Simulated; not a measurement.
## B_i (void) (+1) in a 72-atom cell of MgF2 (P4_2/mnm)

One charge state (+1) of a interstitial in MgF2 (P4_2/mnm), run in a cell of 72 host atoms with 1 B put in.

Main program and level: unnamed code; plane-wave PAW DFT, PBEsol; relaxation and single points of a defect supercell at fixed charge in a uniform background.

## Step 1: The starting structure

The cell holds 73 atoms: 24 Mg, 48 F and 1 B. Cell: a = 9.279 Å, b = 9.279 Å, c = 9.191 Å, α = 90.0°, β = 90.0°, γ = 90.0°. It derives from MgF2 (space group P4_2/mnm). Nearest the centre at fractional (0.000, 0.250, 0.250): B73 at 0.00 Å, F6 at 1.84 Å, F45 at 1.84 Å, F40 at 1.84 Å, F11 at 1.84 Å, Mg26 at 2.44 Å, Mg8 at 2.44 Å, Mg37 at 2.44 Å. The cell carries charge +1.

Coordinates:

```xyz
73
Lattice="9.2787 0.0000 0.0000 0.0000 9.2787 0.0000 0.0000 0.0000 9.1909" Properties=species:S:1:pos:R:3 pbc="T T T"
Mg    2.3197    2.3197    1.5318
Mg    0.0000    0.0000    0.0000
F     3.2315    3.2315    0.0000
F     3.7276    0.9118    1.5318
F     1.4079    1.4079    0.0000
F     0.9118    3.7276    1.5318
Mg    2.3197    2.3197    4.5955
Mg    0.0000    0.0000    3.0636
F     3.2315    3.2315    3.0636
F     3.7276    0.9118    4.5955
F     1.4079    1.4079    3.0636
F     0.9118    3.7276    4.5955
Mg    2.3197    2.3197    7.6591
Mg    0.0000    0.0000    6.1273
F     3.2315    3.2315    6.1273
F     3.7276    0.9118    7.6591
F     1.4079    1.4079    6.1273
F     0.9118    3.7276    7.6591
Mg    2.3197    6.9591    1.5318
Mg    0.0000    4.6394    0.0000
F     3.2315    7.8709    0.0000
F     3.7276    5.5512    1.5318
F     1.4079    6.0472    0.0000
F     0.9118    8.3669    1.5318
Mg    2.3197    6.9591    4.5955
Mg    0.0000    4.6394    3.0636
F     3.2315    7.8709    3.0636
F     3.7276    5.5512    4.5955
F     1.4079    6.0472    3.0636
F     0.9118    8.3669    4.5955
Mg    2.3197    6.9591    7.6591
Mg    0.0000    4.6394    6.1273
F     3.2315    7.8709    6.1273
F     3.7276    5.5512    7.6591
F     1.4079    6.0472    6.1273
F     0.9118    8.3669    7.6591
Mg    6.9591    2.3197    1.5318
Mg    4.6394    0.0000    0.0000
F     7.8709    3.2315    0.0000
F     8.3669    0.9118    1.5318
F     6.0472    1.4079    0.0000
F     5.5512    3.7276    1.5318
Mg    6.9591    2.3197    4.5955
Mg    4.6394    0.0000    3.0636
F     7.8709    3.2315    3.0636
F     8.3669    0.9118    4.5955
F     6.0472    1.4079    3.0636
F     5.5512    3.7276    4.5955
Mg    6.9591    2.3197    7.6591
Mg    4.6394    0.0000    6.1273
F     7.8709    3.2315    6.1273
F     8.3669    0.9118    7.6591
F     6.0472    1.4079    6.1273
F     5.5512    3.7276    7.6591
Mg    6.9591    6.9591    1.5318
Mg    4.6394    4.6394    0.0000
F     7.8709    7.8709    0.0000
F     8.3669    5.5512    1.5318
F     6.0472    6.0472    0.0000
F     5.5512    8.3669    1.5318
Mg    6.9591    6.9591    4.5955
Mg    4.6394    4.6394    3.0636
F     7.8709    7.8709    3.0636
F     8.3669    5.5512    4.5955
F     6.0472    6.0472    3.0636
F     5.5512    8.3669    4.5955
Mg    6.9591    6.9591    7.6591
Mg    4.6394    4.6394    6.1273
F     7.8709    7.8709    6.1273
F     8.3669    5.5512    7.6591
F     6.0472    6.0472    6.1273
F     5.5512    8.3669    7.6591
B     0.0000    2.3197    2.2977
```

Known beforehand: the electronic dielectric constant, (2.03, 2.03, 2.06), and the static one, (5.73, 5.73, 4.84), from a response run on this crystal (DFPT, PBEsol) at that run's own cell.

The cell's shortest repeat is 9.2 Å.

## Step 2: Relaxing the atoms, PBEsol

Each atom starts 0.05 Å or so off its site in a random direction: a symmetric start keeps its symmetry, and would miss off-centre moves and Jahn–Teller distortions. Forces are taken at one point at (¼, ¼, ¼). The cell holds 1 electron fewer than the neutral one, with a uniform background that keeps it neutral on the whole.

Contents of qp1.relax/input.yaml:

```yaml
crystal:
  lattice:
    - [4.63936861, 0.0, 0.0]
    - [0.0, 4.63936861, 0.0]
    - [0.0, 0.0, 3.06364118]
  atoms:
    - { symbol: Mg, position: [0.5, 0.5, 0.5] }
    - { symbol: Mg, position: [0.0, 0.0, 0.0] }
    - { symbol: F, position: [0.69653738, 0.69653738, 0.0] }
    - { symbol: F, position: [0.80346262, 0.19653738, 0.5] }
    - { symbol: F, position: [0.30346262, 0.30346262, 0.0] }
    - { symbol: F, position: [0.19653738, 0.80346262, 0.5] }
  supercell: [2, 2, 3]
  defects: [{ interstitial: { symbol: B, position: [0.0, 0.25, 0.25] } }]
total_charge: 1
basis:
  ecutwfc: 420
  xc_grid: 2
hamiltonian:
  xc: pbesol
  pseudopotentials: { kind: paw, paw: { folder: soft_1 }, xc_functional: pbe }
kpoints:
  mp_grid: { grid: [1, 1, 1], shift: [0.25, 0.25, 0.25] }
scf:
  occupations: { method: fixed }
  max_iter: 100
output:
  forces: true
  charged_corrections: { epsilon: [2.03, 2.03, 2.06], static_epsilon: [5.73, 5.73, 4.84] }
relax:
  f_tol: 0.02
  max_steps: 80
  random_displacement: { amplitude: 0.05, seed: 8869 }
checkpoint:
  write: "../qp1.relax.run"
  compress: false
  write_wavefunctions: true
  write_every: 100000
```

Run with:

```
$ dft run input.yaml --threads 4 --pin off --max-ram 15073MiB --backend cpu --events-out ev --progress --plain --runs-dir out
```

Numbers of over 12 decimals in the logs are rounded to 6 here.

Output:

```text
[... repeated set-up lines and file paths are left out, and long positions are rounded to six places ...]
Engine: dft, aarch64-unknown-linux-gnu
Pseudopotentials: kind: paw
Pseudopotential: Mg, paw, valence charge 10, recommended cutoff 420 eV (normal), soft_1/Mg.paw
Pseudopotential: F, paw, valence charge 7, recommended cutoff 420 eV (normal), soft_1/F.paw
Pseudopotential: B, paw, valence charge 3, recommended cutoff 420 eV (normal), soft_1/B.paw
Functional definition: PBEsol
  exchange = pbesol_x
  correlation = pbesol_c
Crystal: 73 atoms, lattice volume = 791.292 Å³
Basis set: ecut = 420 eV, 15483 PW (Γ), exchange–correlation on 128×128×128 points (8 copies of the dense FFT grid, shifted against one another)
Bands: 362, of which v1, the nominal top of the filled ones, is band 289 counted from 1 (288 counted from 0)
Symmetry: 1 space group operations
k-points: 1
Non-local potential: Mg, projectors of the file, l = 0: 3, l = 1: 2, l = 2: 1
Non-local potential: F, projectors of the file, l = 0: 2, l = 1: 2, l = 2: 1
Non-local potential: B, projectors of the file, l = 0: 2, l = 1: 2, l = 2: 1
PAW form: soft (Blöchl's): semilocal exchange-correlation on the pseudo side does not see the compensation charge
PAW frozen core: Mg, regenerated for the run's functional, and the local potential with it (the file was generated under x = pbe(κ = 0.804, μ = 0.219515), c = pbe(β = 0.066725))
PAW frozen core: F, regenerated for the run's functional, and the local potential with it (the file was generated under x = pbe(κ = 0.804, μ = 0.219515), c = pbe(β = 0.066725))
PAW frozen core: B, regenerated for the run's functional, and the local potential with it (the file was generated under x = pbe(κ = 0.804, μ = 0.219515), c = pbe(β = 0.066725))
PAW one-centre angular grid: Mg, 110 points (default); XC on 64 Gauss nodes
PAW one-centre angular grid: F, 110 points (default); XC on 64 Gauss nodes
PAW one-centre angular grid: B, 110 points (default); XC on 64 Gauss nodes
Initial density: superposition of atomic densities (chi_scale 0.1, normalization cell, long waves kept (reshape's long-wave potential 0.29 eV rms))
Initial wavefunctions: pseudopotential atomic-orbital guess
Functional: x = pbesol(κ = 0.804, μ = 0.123457), c = pbesol(β = 0.046)
SCF iter   1: F=—  HF=-84606.987436 eV  |F-HF|=—  |Δ(HF+E_count)|=         —  Δρ=1.18e-1  dr2=7.47e1  ethr=3.10e-3  ⟨swp⟩=5.0  Hψ=1074  notcnv=0  defer=70
preconditioner: auto → Resta (q_TF=auto, 2.589 Å⁻¹)  ε∞=3.0  [insulator: Δε(μ)=1.926 eV  Ē_g=18.189 eV  n_scr=250 (ndim 8)  ℏωp=25.9 eV  f_vac=0.003  ε∞_Penn≈3.0]
SCF iter   2: F=—  HF=-84584.435505 eV  |F-HF|=—  |Δ(HF+E_count)|=    2.26e1  Δρ=5.00e-2  dr2=1.69e1  ethr=3.10e-3  ⟨swp⟩=3.0  Hψ=657  notcnv=0  defer=70
SCF iter   3: F=—  HF=-84581.027225 eV  |F-HF|=—  |Δ(HF+E_count)|=    3.41e0  Δρ=1.98e-2  dr2=3.21e0  ethr=2.93e-3  ⟨swp⟩=3.0  Hψ=563  notcnv=0  defer=70
SCF iter   4: F=—  HF=-84580.247636 eV  |F-HF|=—  |Δ(HF+E_count)|=   7.80e-1  Δρ=5.32e-3  dr2=2.24e-1  ethr=5.55e-4  ⟨swp⟩=2.0  Hψ=582  notcnv=0  defer=70
SCF iter   5: F=—  HF=-84580.249001 eV  |F-HF|=—  |Δ(HF+E_count)|=   1.37e-3  Δρ=3.12e-3  dr2=5.36e-2  ethr=3.87e-5  ⟨swp⟩=3.0  Hψ=491  notcnv=0  defer=71
SCF iter   6: F=—  HF=-84580.247117 eV  |F-HF|=—  |Δ(HF+E_count)|=   1.88e-3  Δρ=1.09e-3  dr2=6.75e-3  ethr=9.27e-6  ⟨swp⟩=3.0  Hψ=583  notcnv=0  defer=71
SCF iter   7: F=—  HF=-84580.253683 eV  |F-HF|=—  |Δ(HF+E_count)|=   6.57e-3  Δρ=5.02e-4  dr2=1.28e-3  ethr=1.17e-6  ⟨swp⟩=2.0  Hψ=488  notcnv=0  defer=71
SCF iter   8: F=—  HF=-84580.253768 eV  |F-HF|=—  |Δ(HF+E_count)|=   8.47e-5  Δρ=1.03e-4  dr2=6.27e-5  ethr=2.22e-7  ⟨swp⟩=2.0  Hψ=488  notcnv=0  defer=71
SCF iter   9: F=—  HF=-84580.253895 eV  |F-HF|=—  |Δ(HF+E_count)|=   1.27e-4  Δρ=4.15e-5  dr2=8.29e-6  ethr=1.73e-9  ⟨swp⟩=4.0  Hψ=1179  notcnv=0
SCF iter  10: F=-84580.253895 eV  HF=-84580.253895 eV  |F-HF|=4.37e-7  |Δ(HF+E_count)|=   5.10e-7  Δρ=2.10e-5  dr2=2.55e-6  ethr=1.43e-9  ⟨swp⟩=2.0  Hψ=1141  notcnv=0
SCF 1 converged in 10 iterations: F = -84580.253895 eV  dr2 = 2.55e-6
  greatest PAW one-centre occupation: 1.000 electrons in one spin orbital (limit 2), on the Mg atom at site 66 (counted from 0), in its partial waves of l = 0
relax step   1: F+E_penalty+E_count = -84580.25389480 eV  Δ(F+E_penalty+E_count) = +0.000e0 eV  max|allowed force component| = 3.003e0 eV/Å  Δτ_max = 0.0000 Å  (10 SCF iters, dr2 threshold 1.00e-5 eV, accepted)
[... the SCF cycles and remarks between the steps are left out from here to the last step ...]
relax step   2: F+E_penalty+E_count = -84581.79935783 eV  Δ(F+E_penalty+E_count) = -1.545e0 eV  max|allowed force component| = 1.964e0 eV/Å  Δτ_max = 0.0951 Å  (6 SCF iters, dr2 threshold 1.00e-4 eV, accepted)
relax step   3: F+E_penalty+E_count = -84582.81171685 eV  Δ(F+E_penalty+E_count) = -1.012e0 eV  max|allowed force component| = 7.080e-1 eV/Å  Δτ_max = 0.2000 Å  (6 SCF iters, dr2 threshold 1.00e-4 eV, accepted)
relax step   4: F+E_penalty+E_count = -84583.29057270 eV  Δ(F+E_penalty+E_count) = -4.789e-1 eV  max|allowed force component| = 1.484e0 eV/Å  Δτ_max = 0.2000 Å  (6 SCF iters, dr2 threshold 6.51e-5 eV, accepted)
relax step   5: F+E_penalty+E_count = -84583.67392125 eV  Δ(F+E_penalty+E_count) = -3.833e-1 eV  max|allowed force component| = 1.071e0 eV/Å  Δτ_max = 0.1978 Å  (7 SCF iters, dr2 threshold 1.00e-4 eV, accepted)
relax step   6: F+E_penalty+E_count = -84583.82100679 eV  Δ(F+E_penalty+E_count) = -1.471e-1 eV  max|allowed force component| = 7.355e-1 eV/Å  Δτ_max = 0.0970 Å  (5 SCF iters, dr2 threshold 1.00e-4 eV, accepted)
relax step   7: F+E_penalty+E_count = -84583.94166187 eV  Δ(F+E_penalty+E_count) = -1.207e-1 eV  max|allowed force component| = 5.278e-1 eV/Å  Δτ_max = 0.2000 Å  (6 SCF iters, dr2 threshold 1.00e-4 eV, accepted)
relax step   8: F+E_penalty+E_count = -84583.96980079 eV  Δ(F+E_penalty+E_count) = -2.814e-2 eV  max|allowed force component| = 2.169e-1 eV/Å  Δτ_max = 0.0761 Å  (5 SCF iters, dr2 threshold 1.00e-4 eV, accepted)
relax step   9: F+E_penalty+E_count = -84583.99327091 eV  Δ(F+E_penalty+E_count) = -2.347e-2 eV  max|allowed force component| = 1.212e-1 eV/Å  Δτ_max = 0.0617 Å  (5 SCF iters, dr2 threshold 7.94e-6 eV, accepted)
relax step  10: F+E_penalty+E_count = -84584.02247668 eV  Δ(F+E_penalty+E_count) = -2.921e-2 eV  max|allowed force component| = 4.597e-1 eV/Å  Δτ_max = 0.1687 Å  (7 SCF iters, dr2 threshold 2.48e-6 eV, accepted)
relax step  11: F+E_penalty+E_count = -84584.05052165 eV  Δ(F+E_penalty+E_count) = -2.804e-2 eV  max|allowed force component| = 4.810e-1 eV/Å  Δτ_max = 0.0453 Å  (5 SCF iters, dr2 threshold 6.60e-5 eV, accepted)
relax step  12: F+E_penalty+E_count = -84584.09944104 eV  Δ(F+E_penalty+E_count) = -4.892e-2 eV  max|allowed force component| = 3.986e-1 eV/Å  Δτ_max = 0.0981 Å  (6 SCF iters, dr2 threshold 1.00e-4 eV, accepted)
relax step  13: F+E_penalty+E_count = -84584.11814985 eV  Δ(F+E_penalty+E_count) = -1.871e-2 eV  max|allowed force component| = 4.175e-1 eV/Å  Δτ_max = 0.1173 Å  (6 SCF iters, dr2 threshold 1.00e-4 eV, accepted)
relax step  14: F+E_penalty+E_count = -84584.13196707 eV  Δ(F+E_penalty+E_count) = -1.382e-2 eV  max|allowed force component| = 2.095e-1 eV/Å  Δτ_max = 0.0522 Å  (5 SCF iters, dr2 threshold 1.00e-4 eV, accepted)
relax step  15: F+E_penalty+E_count = -84584.10396750 eV  Δ(F+E_penalty+E_count) = +2.800e-2 eV  max|allowed force component| = 6.644e-1 eV/Å  Δτ_max = 0.1555 Å  (6 SCF iters, dr2 threshold 1.10e-5 eV, rejected (line search))
relax step  16: F+E_penalty+E_count = -84584.14190882 eV  Δ(F+E_penalty+E_count) = -9.942e-3 eV  max|allowed force component| = 1.191e-1 eV/Å  Δτ_max = 0.0623 Å  (8 SCF iters, accepted)
relax step  17: F+E_penalty+E_count = -84584.14392630 eV  Δ(F+E_penalty+E_count) = -2.017e-3 eV  max|allowed force component| = 4.426e-2 eV/Å  Δτ_max = 0.0524 Å  (5 SCF iters, dr2 threshold 3.57e-6 eV, accepted)
SCF iter   1: F=—  HF=-84584.144682 eV  |F-HF|=—  |Δ(HF+E_count)|=         —  Δρ=1.38e-3  dr2=7.23e-3  ethr=9.27e-6  ⟨swp⟩=5.0  Hψ=762  notcnv=0  defer=71
SCF iter   2: F=—  HF=-84584.143448 eV  |F-HF|=—  |Δ(HF+E_count)|=   1.23e-3  Δρ=6.92e-4  dr2=1.62e-3  ethr=1.25e-6  ⟨swp⟩=2.0  Hψ=652  notcnv=0  defer=71
SCF iter   3: F=—  HF=-84584.143234 eV  |F-HF|=—  |Δ(HF+E_count)|=   2.13e-4  Δρ=1.27e-4  dr2=7.34e-5  ethr=2.81e-7  ⟨swp⟩=2.0  Hψ=584  notcnv=0  defer=70
SCF iter   4: F=—  HF=-84584.144984 eV  |F-HF|=—  |Δ(HF+E_count)|=   1.75e-3  Δρ=4.54e-5  dr2=9.49e-6  ethr=1.27e-8  ⟨swp⟩=2.0  Hψ=559  notcnv=0  defer=68
SCF iter   5: F=—  HF=-84584.144984 eV  |F-HF|=—  |Δ(HF+E_count)|=   4.07e-7  Δρ=1.04e-5  dr2=6.87e-7  ethr=1.64e-9  ⟨swp⟩=2.0  Hψ=559  notcnv=0  defer=68
SCF iter   6: F=-84584.144984 eV  HF=-84584.144984 eV  |F-HF|=3.40e-8  |Δ(HF+E_count)|=   2.37e-7  Δρ=3.94e-6  dr2=8.98e-8  ethr=1.73e-11  ⟨swp⟩=4.0  Hψ=1233  notcnv=0
SCF 18 converged in 6 iterations: F = -84584.144984 eV  dr2 = 8.98e-8
relax step  18: F+E_penalty+E_count = -84584.14498389 eV  Δ(F+E_penalty+E_count) = -1.058e-3 eV  max|allowed force component| = 9.123e-3 eV/Å  Δτ_max = 0.0212 Å  (6 SCF iters, accepted)
NSCF: frozen V_eff on 1 k-points
the band table was solved once a step of the walk had ended and its energy, with any forces and stress, was formed, with the checks that follow a solve (1498 applications of the Hamiltonian). They found nothing against the state; [...]
SCF converged after 6 iterations
Free energy (F): -84584.144984 eV
Harris-Foulkes:  -84584.144984 eV  (|F-HF|=3.40e-8)
Internal energy: -84584.144984 eV  (E = F + TS)
E sigma→0 (E₀):  -84584.144984 eV
Fermi energy:    5.460147 eV
--- Per-component energies (eV) ---
  E_band       = -9832.259514
  E_kinetic    = 11289.930562
  E_local      = -66352.518591  (includes V_loc(G=0)·N_el)
  E_nonlocal   = 8897.582811
  E_hartree    = 23218.911927
  E_xc         = -4332.912876
  E_vxc        = -5593.040414  (∫ρ·V_xc dr)
  E_paw        = -16548.317580  (= ΣΔE_a)
  E_vpaw       = -4512.062462  (= ΣTr[D̂ρ^β])
  E_aug_tail   = 0.029218  (compensation charges beyond the density's cutoff)
  E_ewald      = -40760.315110
  E_core_change = 3.464654  (= ΣΔE_core)
  E_smearing   = -0.000000  (= −TS)
  E_closure    = -0.000000  (closes the sum)
  E_deformation_potential = 13.003957  (in the stress; not in F)
  Σ components = -84584.144984   (vs F -84584.144984, Δ=0.00e0)
--- Forces (eV/Å), atoms counted from 1 ---
  atom   1  Mg     0.00448180    -0.00008774    -0.00222652
  atom   2  Mg     0.00381289     0.00145492     0.00010701
  [... 3 atoms left out ...]
  atom   6  F     -0.00803268     0.00086206     0.00662905
  [... 1 atom left out ...]
  atom   8  Mg     0.00365793    -0.00090762    -0.00368724
  [... 2 atoms left out ...]
  atom  11  F     -0.00086624     0.00666696     0.00243212
  atom  12  F     -0.00403367     0.00049056    -0.00694167
  [... 13 atoms left out ...]
  atom  26  Mg     0.00912293    -0.00045490    -0.00769995
  [... 10 atoms left out ...]
  atom  37  Mg    -0.00146197    -0.00744445    -0.00453790
  [... 2 atoms left out ...]
  atom  40  F     -0.00176142     0.00303548     0.00138006
  [... 4 atoms left out ...]
  atom  45  F      0.00666217    -0.00196298    -0.00061142
  [... 27 atoms left out ...]
  atom  73  B      0.00223082    -0.00071155     0.00245618
  max |Σ_I F_I| component: 5.81e-5 eV/Å
--- Charged-cell corrections in eV (Makov–Payne, q = +1.000 e, ε = [5.730, 5.730, 4.840]) ---
  F (periodic)     = -84584.144984  (uncorrected; the corrections below are reported, never added to it)
  E_corr1          = +0.406973  (monopole, q²α_M/2ε̄L, of the cell on which ε is isotropic)
  F Makov-Payne    = -84583.738011  (F + E_corr1; no measured alignment; for a localised charge, not one spread in a band: unchecked)
  no potential alignment in this run, which stands beside a crystal: run the host's input off dft write-host-input, and read the two finished runs by dft place-levels (neither reads a slab, a wire or a sheet, whose cell leaves a vacuum)
--- Band table (eV) ---
  k-point 0: bands = ["-68.8497", "-68.5218", "-68.4537", "-68.3365", [... 354 left out ...] "17.9328", "17.9947", "18.0153", "18.0332"]
--- Relaxed structure (18 steps of the walk, 17 accepted, 0 SCFs on fresh bases) ---
  F+E_penalty+E_count = -84584.14498389 eV   max|allowed force component| = 9.123e-3 eV/Å
  atoms:
    - { symbol: Mg, position: [0.317243, 0.247233, 0.142008] }
    - { symbol: Mg, position: [0.005713, 0.000674, -0.000781] }
    [... 3 atoms left out ...]
    - { symbol: F, position: [0.137257, 0.366310, 0.123687] }
    [... 1 atom left out ...]
    - { symbol: Mg, position: [-0.014910, -0.010439, 0.332776] }
    [... 2 atoms left out ...]
    - { symbol: F, position: [0.137462, 0.187457, 0.287853] }
    - { symbol: F, position: [0.101228, 0.404660, 0.513319] }
    [... 13 atoms left out ...]
    - { symbol: Mg, position: [-0.032775, 0.507094, 0.352603] }
    [... 10 atoms left out ...]
    - { symbol: Mg, position: [0.743124, 0.252163, 0.172621] }
    [... 2 atoms left out ...]
    - { symbol: F, position: [0.903352, 0.103466, 0.167362] }
    [... 4 atoms left out ...]
    - { symbol: F, position: [0.792860, 0.375842, 0.346323] }
    [... 27 atoms left out ...]
    - { symbol: B, position: [0.061333, 0.314104, 0.244433] }
```

The job ended after 3.7 min (4 threads of Arm Neoverse V1, shared host; peak memory 1.8 GiB; 14 min of CPU time).

Step by step:

```tsv
step	energy less that of the first step (eV)	largest force component (eV/Å)
1	0.0000	3.0034
2	-1.5455	1.9636
3	-2.5578	0.7080
4	-3.0367	1.4839
5	-3.4200	1.0709
6	-3.5671	0.7355
7	-3.6878	0.5278
8	-3.7159	0.2169
9	-3.7394	0.1212
10	-3.7686	0.4597
11	-3.7966	0.4810
12	-3.8455	0.3986
13	-3.8643	0.4175
14	-3.8781	0.2095
15	-3.8501	0.6644
16	-3.8880	0.1191
17	-3.8900	0.0443
18	-3.8911	0.0091
```

Relaxation step 15 was tried and not accepted.

The atoms that moved most (Å, from the sites as typed, ahead of the random displacement):

```tsv
atom	dx	dy	dz	length
B73	0.571	0.594	-0.052	0.826
Mg1	0.626	-0.026	-0.227	0.666
F6	0.363	-0.329	-0.396	0.630
F45	-0.513	0.255	0.119	0.585
F11	-0.131	0.331	-0.419	0.550
Mg26	-0.302	0.065	0.176	0.356
F3	0.151	0.018	-0.240	0.284
F5	0.204	-0.128	0.002	0.241
```

The largest force component ends at 0.0091 eV/Å, within the tolerance of 0.02 eV/Å. The energy fell by 3.89 eV, counted from the randomly displaced start.

Neighbours of B73 at the end:

```tsv
atom	distance (Å)
F6	1.401
F11	1.428
Mg26	2.227
F40	2.544
Mg1	2.629
F12	2.636
F45	2.722
F9	2.793
```

Among the atoms that came to bonding distance: F6–B73 1.40 Å (from 1.84); F11–B73 1.43 Å (from 1.84).

[end of part 1 of 2]

[Logs are printed without paths, hosts, clocks, repeated set-up lines and the standing remarks that a program may print on its own settings, such as how far it seeks lower states.]

[Hosts, paths, dates, database ids (printed as entryN), source tags and the programs' standing remarks are cut or masked in the printed files.]

[A defect's name tells the site on which it was built; relaxed atoms can leave that site.]

[For some hosts the program warned that the k-mesh of the response run may be too coarse for force constants and the static dielectric constant; such warnings are not shown here.]
